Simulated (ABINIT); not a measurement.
## Quasiparticle gap of MgO (P6_3/mmc) in ABINIT

How does a plane-wave GW calculation on MgO (P6_3/mmc) run from the first input to the gap?

Calculated with ABINIT 10.8.3; LDA and many-body steps on it, plane waves.

Most raw output is cut from this account.

### 1. Starting point

The structure is hexagonal, space group P6_3/mmc (No. 194). Conventional cell: a = 3.486 Å, b = 3.486 Å, c = 4.178 Å, α = 90.00°, β = 90.00°, γ = 120.00°. Mg has 5 O at 2.01 to 2.09 Å nearest. Nearest to O lie 5 Mg at 2.01 to 2.09 Å. Farther neighbours and most contacts between anions are not listed.

The cell and positions are those that the Materials Project relaxed with its own functionals (PBE, PBE+U or r2SCAN), kept fixed. This is not the form that MgO usually takes at ambient conditions.

### 2. Ground state

This step: ABINIT 10.8.3; DFT, LDA, plane waves, norm-conserving pseudopotentials.

The ground-state density comes first.

run.abi reads:

```
acell 3*1.0 Angstrom
rprim 
  3.486377862706 0.000000000024 0.000000000000
  -1.743188931373 3.019291796283 0.000000000000
  0.000000000000 0.000000000000 4.178041220000
ntypat 2
znucl 12 8
natom 4
typat 1 1 2 2
xred 
  0.666666666667 0.333333333333 0.750000000000
  0.333333333333 0.666666666667 0.250000000000
  0.666666666667 0.333333333333 0.250000000000
  0.333333333333 0.666666666667 0.750000000000
pp_dirpath "pseudos"
pseudos "Mg.upf, O.upf"
ecut 38
ngkpt 6 6 6
nshiftk 1
shiftk 0 0 0
kptopt 1
chksymbreak 0
nband 22
occopt 1
tolvrs 1e-10
nstep 60
prtwf 0
indata_prefix "in"
outdata_prefix "out"
tmpdata_prefix "tmp"
```

Started as:

```
$ OMP_NUM_THREADS=1 mpirun -n 4 abinit run.abi > log
```

Elapsed: 20 s, on 4 MPI ranks of Arm Neoverse V1, shared host; peak memory 0.32 GiB; 78 s of CPU time.

Numbers from this step:

```yaml
total_energy: -4131.3005 eV
gap: 3.366 eV
k_of_the_valence_top: 0, 0, 0
k_of_the_conduction_bottom: 0, 0, 0
least_direct_gap: 3.366 eV
pressure: -5.083 GPa
```

The gap is direct, at Γ.

The cutoff was set for levels, not for stress, so the pressure can be off by some GPa.

### 3. Bands along the symmetry lines

Levels along a band path, at the cheap level, show where the edges lie and whether the meshes to come will hold them.

run.abi reads:

```
acell 3*1.0 Angstrom
rprim 
  3.486377862706 0.000000000024 0.000000000000
  -1.743188931373 3.019291796283 0.000000000000
  0.000000000000 0.000000000000 4.178041220000
ntypat 2
znucl 12 8
natom 4
typat 1 1 2 2
xred 
  0.666666666667 0.333333333333 0.750000000000
  0.333333333333 0.666666666667 0.250000000000
  0.666666666667 0.333333333333 0.250000000000
  0.333333333333 0.666666666667 0.750000000000
pp_dirpath "pseudos"
pseudos "Mg.upf, O.upf"
ecut 38
iscf -2
irdden 1
kptopt 0
nkpt 75
kpt 
  0.00000000 0.00000000 0.00000000
  0.06250000 0.00000000 0.00000000
  0.12500000 0.00000000 0.00000000
  0.18750000 0.00000000 0.00000000
  0.25000000 0.00000000 0.00000000
  0.31250000 0.00000000 0.00000000
  0.37500000 0.00000000 0.00000000
  0.43750000 0.00000000 0.00000000
  0.50000000 0.00000000 0.00000000
  0.47916667 0.04166667 0.00000000
  0.45833333 0.08333333 0.00000000
  0.43750000 0.12500000 0.00000000
  0.41666666 0.16666666 0.00000000
  0.39583333 0.20833333 0.00000000
  0.37500000 0.25000000 0.00000000
  0.35416666 0.29166666 0.00000000
  0.33333333 0.33333333 0.00000000
  0.29166666 0.29166666 0.00000000
  0.25000000 0.25000000 0.00000000
  0.20833333 0.20833333 0.00000000
  0.16666666 0.16666666 0.00000000
  0.12500000 0.12500000 0.00000000
  0.08333333 0.08333333 0.00000000
  0.04166667 0.04166667 0.00000000
  0.00000000 0.00000000 0.00000000
  0.00000000 0.00000000 0.06250000
  0.00000000 0.00000000 0.12500000
  0.00000000 0.00000000 0.18750000
  0.00000000 0.00000000 0.25000000
  0.00000000 0.00000000 0.31250000
  0.00000000 0.00000000 0.37500000
  0.00000000 0.00000000 0.43750000
  0.00000000 0.00000000 0.50000000
  0.06250000 0.00000000 0.50000000
  0.12500000 0.00000000 0.50000000
  0.18750000 0.00000000 0.50000000
  0.25000000 0.00000000 0.50000000
  0.31250000 0.00000000 0.50000000
  0.37500000 0.00000000 0.50000000
  0.43750000 0.00000000 0.50000000
  0.50000000 0.00000000 0.50000000
  0.47916667 0.04166667 0.50000000
  0.45833333 0.08333333 0.50000000
  0.43750000 0.12500000 0.50000000
  0.41666666 0.16666666 0.50000000
  0.39583333 0.20833333 0.50000000
  0.37500000 0.25000000 0.50000000
  0.35416666 0.29166666 0.50000000
  0.33333333 0.33333333 0.50000000
  0.29166666 0.29166666 0.50000000
  0.25000000 0.25000000 0.50000000
  0.20833333 0.20833333 0.50000000
  0.16666666 0.16666666 0.50000000
  0.12500000 0.12500000 0.50000000
  0.08333333 0.08333333 0.50000000
  0.04166667 0.04166667 0.50000000
  0.00000000 0.00000000 0.50000000
  0.50000000 0.00000000 0.50000000
  0.50000000 0.00000000 0.43750000
  0.50000000 0.00000000 0.37500000
  0.50000000 0.00000000 0.31250000
  0.50000000 0.00000000 0.25000000
  0.50000000 0.00000000 0.18750000
  0.50000000 0.00000000 0.12500000
  0.50000000 0.00000000 0.06250000
  0.50000000 -0.00000000 0.00000000
  0.33333333 0.33333333 0.50000000
  0.33333333 0.33333333 0.43750000
  0.33333333 0.33333333 0.37500000
  0.33333333 0.33333333 0.31250000
  0.33333333 0.33333333 0.25000000
  0.33333333 0.33333333 0.18750000
  0.33333333 0.33333333 0.12500000
  0.33333333 0.33333333 0.06250000
  0.33333333 0.33333333 0.00000000
istwfk *1
nband 27
nbdbuf 6
tolwfr 1e-07
nstep 50
prtwf 0
prtvol 0
indata_prefix "in"
outdata_prefix "out"
tmpdata_prefix "tmp"
```

Run time: 21 s. Hardware: 4 MPI ranks; peak memory 0.35 GiB.

This step gave:

```
gap                        : 3.366 eV
k of the valence top       : 0, 0, 0
k of the conduction bottom : 0, 0, 0
least direct gap           : 3.366 eV
```

The gap is 3.366 eV, as in the run before at this level.

The electronic bands at the labelled points (eV, zero at the top of the highest filled band):

```
    point  band 13  band 14  band 15  band 16  band 17  band 18  band 19  band 20
        Γ    -1.74    -0.80    -0.80     0.00     3.37     9.27    12.07    12.31
  halfway    -2.09    -1.62    -0.61    -0.48     5.31     9.96    10.91    10.93
        M    -2.35    -1.98    -1.31    -0.52     6.85     8.95     9.73    11.87
  halfway    -2.24    -2.00    -1.43    -0.72     7.01     9.27     9.49    11.63
        K    -2.20    -1.83    -1.83    -0.89     7.16     8.89    10.65    10.65
  halfway    -2.38    -1.54    -0.69    -0.63     5.74     9.96    10.49    11.04
        Γ    -1.74    -0.80    -0.80     0.00     3.37     9.27    12.07    12.31
  halfway    -1.61    -0.99    -0.94    -0.94     4.44     8.29    12.19    12.19
        A    -1.29    -1.29    -1.29    -1.29     6.36     6.36    12.67    12.67
  halfway    -1.42    -1.42    -0.93    -0.93     6.84     6.84    12.00    12.00
        L    -1.54    -1.54    -0.82    -0.82     7.18     7.18    11.78    11.78
  halfway    -2.08    -2.08    -0.52    -0.52     7.56     7.56    11.31    11.31
        H    -2.50    -2.50    -0.37    -0.37     8.01     8.01    10.72    10.72
  halfway    -1.65    -1.65    -0.76    -0.76     7.01     7.01    11.85    11.85
        A    -1.29    -1.29    -1.29    -1.29     6.36     6.36    12.67    12.67
jump to L    -1.54    -1.54    -0.82    -0.82     7.18     7.18    11.78    11.78
  halfway    -2.13    -1.73    -0.85    -0.62     6.97     7.79    10.68    12.42
        M    -2.35    -1.98    -1.31    -0.52     6.85     8.95     9.73    11.87
jump to H    -2.50    -2.50    -0.37    -0.37     8.01     8.01    10.72    10.72
  halfway    -3.17    -1.43    -0.85    -0.85     7.39     8.65    10.71    10.71
        K    -2.20    -1.83    -1.83    -0.89     7.16     8.89    10.65    10.65
```

### 4. Empty states on the mesh, 3×3×4 mesh, 1140 bands

The sums over transitions need many empty states on a uniform mesh; this step solves for them.

run.abi reads:

```
acell 3*1.0 Angstrom
rprim 
  3.486377862706 0.000000000024 0.000000000000
  -1.743188931373 3.019291796283 0.000000000000
  0.000000000000 0.000000000000 4.178041220000
ntypat 2
znucl 12 8
natom 4
typat 1 1 2 2
xred 
  0.666666666667 0.333333333333 0.750000000000
  0.333333333333 0.666666666667 0.250000000000
  0.666666666667 0.333333333333 0.250000000000
  0.333333333333 0.666666666667 0.750000000000
pp_dirpath "pseudos"
pseudos "Mg.upf, O.upf"
ecut 38
ngkpt 3 3 4
nshiftk 1
shiftk 0 0 0
kptopt 1
chksymbreak 0
irdden 1
istwfk *1
nband 1140
prtvol 0
optdriver 6
gwr_task "HDIAGO"
paral_kgb 0
occopt 1
indata_prefix "in"
outdata_prefix "out"
tmpdata_prefix "tmp"
```

The job ended after 98 s (4 MPI ranks; peak memory 2.8 GiB; 6.5 min of CPU time).

Numbers from this step:

```
gap                                                           : 3.366 eV
k of the valence top                                          : 0, 0, 0
k of the conduction bottom                                    : 0, 0, 0
least direct gap                                              : 3.366 eV
k points computed                                             : 9
lowest point of the top converged band, above the valence top : 488.0582 eV
```

On this mesh the gap is 3.366 eV.

### 5. Screening, 3×3×4 mesh, 785 bands, screening to 466.9 eV

The RPA dielectric matrix is built and inverted for each q.

This step: RPA screening on LDA, plane waves, norm-conserving pseudopotentials.

run.abi: that of step 4 with these lines changed.

```diff
@@ -22,10 +22,11 @@
 chksymbreak 0
-irdden 1
 istwfk *1
-nband 1140
-prtvol 0
-optdriver 6
-gwr_task "HDIAGO"
-paral_kgb 0
 occopt 1
+irdwfk 1
+optdriver 3
+nband 785
+ecuteps 17.16
+inclvkb 2
+awtr 1
+symchi 1
 indata_prefix "in"
```

It took 24 min on 4 MPI ranks; peak memory 4.3 GiB.

Numbers from this step:

| Property | Result |
| --- | --- |
| ε∞ with local fields, on this mesh, along the program's q direction | 2.992 |
| the same without local fields | 3.243 |
| plasma frequency | 31.67 eV |
| plane waves in the screening matrix | 999 |

Local fields lower ε∞ by 8 %. On a Γ-centred mesh this coarse the value itself is usually too large, while a short band sum pulls it down.

### 6. Self-energy, 3×3×4 mesh, 785 bands, screening to 466.9 eV

The self-energy is evaluated for the states that the input lists, and the levels follow from it, in one-shot runs by the linearised quasiparticle equation.

This step: G0W0 on LDA, plane waves, norm-conserving pseudopotentials.

run.abi: that of step 5 with these lines changed.

```diff
@@ -25,8 +25,17 @@
 irdwfk 1
-optdriver 3
+optdriver 4
 nband 785
+gwcalctyp 0
+ecutsigx 38
+symsigma 1
+nkptgw 2
+kptgw 
+  0.0000000000 0.0000000000 0.0000000000
+  0.0000000000 0.0000000000 0.5000000000
+bdgw 
+  14 18
+  13 18
 ecuteps 17.16
-inclvkb 2
-awtr 1
-symchi 1
+irdscr 1
+ppmodel 1
 indata_prefix "in"
```

The job ended after 15 min (4 MPI ranks; peak memory 6.1 GiB; 59 min of CPU time).

This step gave:

- G0W0 gap on the points computed: 5.948 eV
- starting gap on the mesh: 3.366 eV
- k of the valence top: 0, 0, 0
- k of the conduction bottom: 0, 0, 0
- Z at the valence top: 0.797
- Z at the conduction bottom: 0.857
- least direct G0W0 gap on the computed points: 5.948 eV

The gap on the mesh goes from 3.37 eV to 5.95 eV, a correction of +2.58 eV.

Limits: finite bands, cutoff and mesh; coarse k mesh. v1 is the top filled band, c1 the lowest empty one. The levels before and after the correction (eV, zero at the valence-band top of each column):

```
           conduction bottom  valence top
Kohn-Sham               3.37         0.00
     G0W0               5.95         0.00
```

```
             level  energy (eV)
Kohn-Sham  Γ v3-v2       -0.797
Kohn-Sham     Γ v1        0.000
Kohn-Sham     Γ c1        3.366
Kohn-Sham     Γ c2        9.266
     G0W0  Γ v3-v2       -0.904
     G0W0     Γ v1        0.000
     G0W0     Γ c1        5.948
     G0W0     Γ c2       12.333
```

### 7. Where the time went

Times are wall times on 4 MPI ranks of Arm Neoverse V1, shared host. The host was busy with other work, so they are no guide to cost.

```
                          step    time  share  memory (GiB)
                  ground state    20 s    1 %          0.32
bands along the symmetry lines    21 s    1 %          0.35
      empty states on the mesh    98 s    4 %           2.8
                     screening  24 min   59 %           4.3
                   self-energy  15 min   36 %           6.1
```

### 8. Summary of results

```
LDA gap              : 3.37 eV, direct
G0W0 gap on the mesh : 5.95 eV
GW settings          : 3×3×4 mesh, 785 bands, screening to 466.9 eV, Godby-Needs plasmon pole
known limits         : not at the basis limit; coarse k mesh
```

What this shows: G0W0 moves the gap on the mesh from 3.37 eV to 5.95 eV (+2.58 eV), with Z of 0.80 and 0.86 at the edges. Local fields lower the RPA ε∞ on this mesh from 3.24 to 2.99; a Γ-centred mesh this coarse tends to raise both, most where the direct gap is narrow, while a short band sum lowers them. Only 2 of the mesh's irreducible points were corrected, so a valley elsewhere could overtake. The dearest step here is «screening». Bands and cutoff are finite, so the gap is not at the basis limit. The miss can reach some tenths of an eV and take either sign; the mesh is an error of its own. In the G0W0 run levels were corrected at 2 k points alone, so a gap called «on the mesh» is the least over those, and an edge elsewhere would be missed. The 3×3×4 mesh is coarse for this cell, which bears on the long-range parts of exchange and screening.

[Paths, hosts, dates, memory and timing lines, banners, echoed tables and standing remarks are left out of the program output.]

[Logs are printed without paths, hosts, clocks, repeated set-up lines and the standing remarks that a program may print on its own settings, such as how far it seeks lower states.]

[Runs of the session that timed out or met a known fault of the program may be left out.]

[Hosts, paths, dates, database ids (printed as entryN), source tags and the programs' standing remarks are cut or masked in the printed files.]

[G0W0 gaps are taken among the corrected bands and points alone; a level outside them can change the order at an edge.]

[Where the unnamed code stands beside ABINIT at settings called matched, ABINIT's density can come from a denser mesh and the files from another edition; pairs whose starting gaps differed by over 0.03 eV were left out, so agreement reads better than it is.]
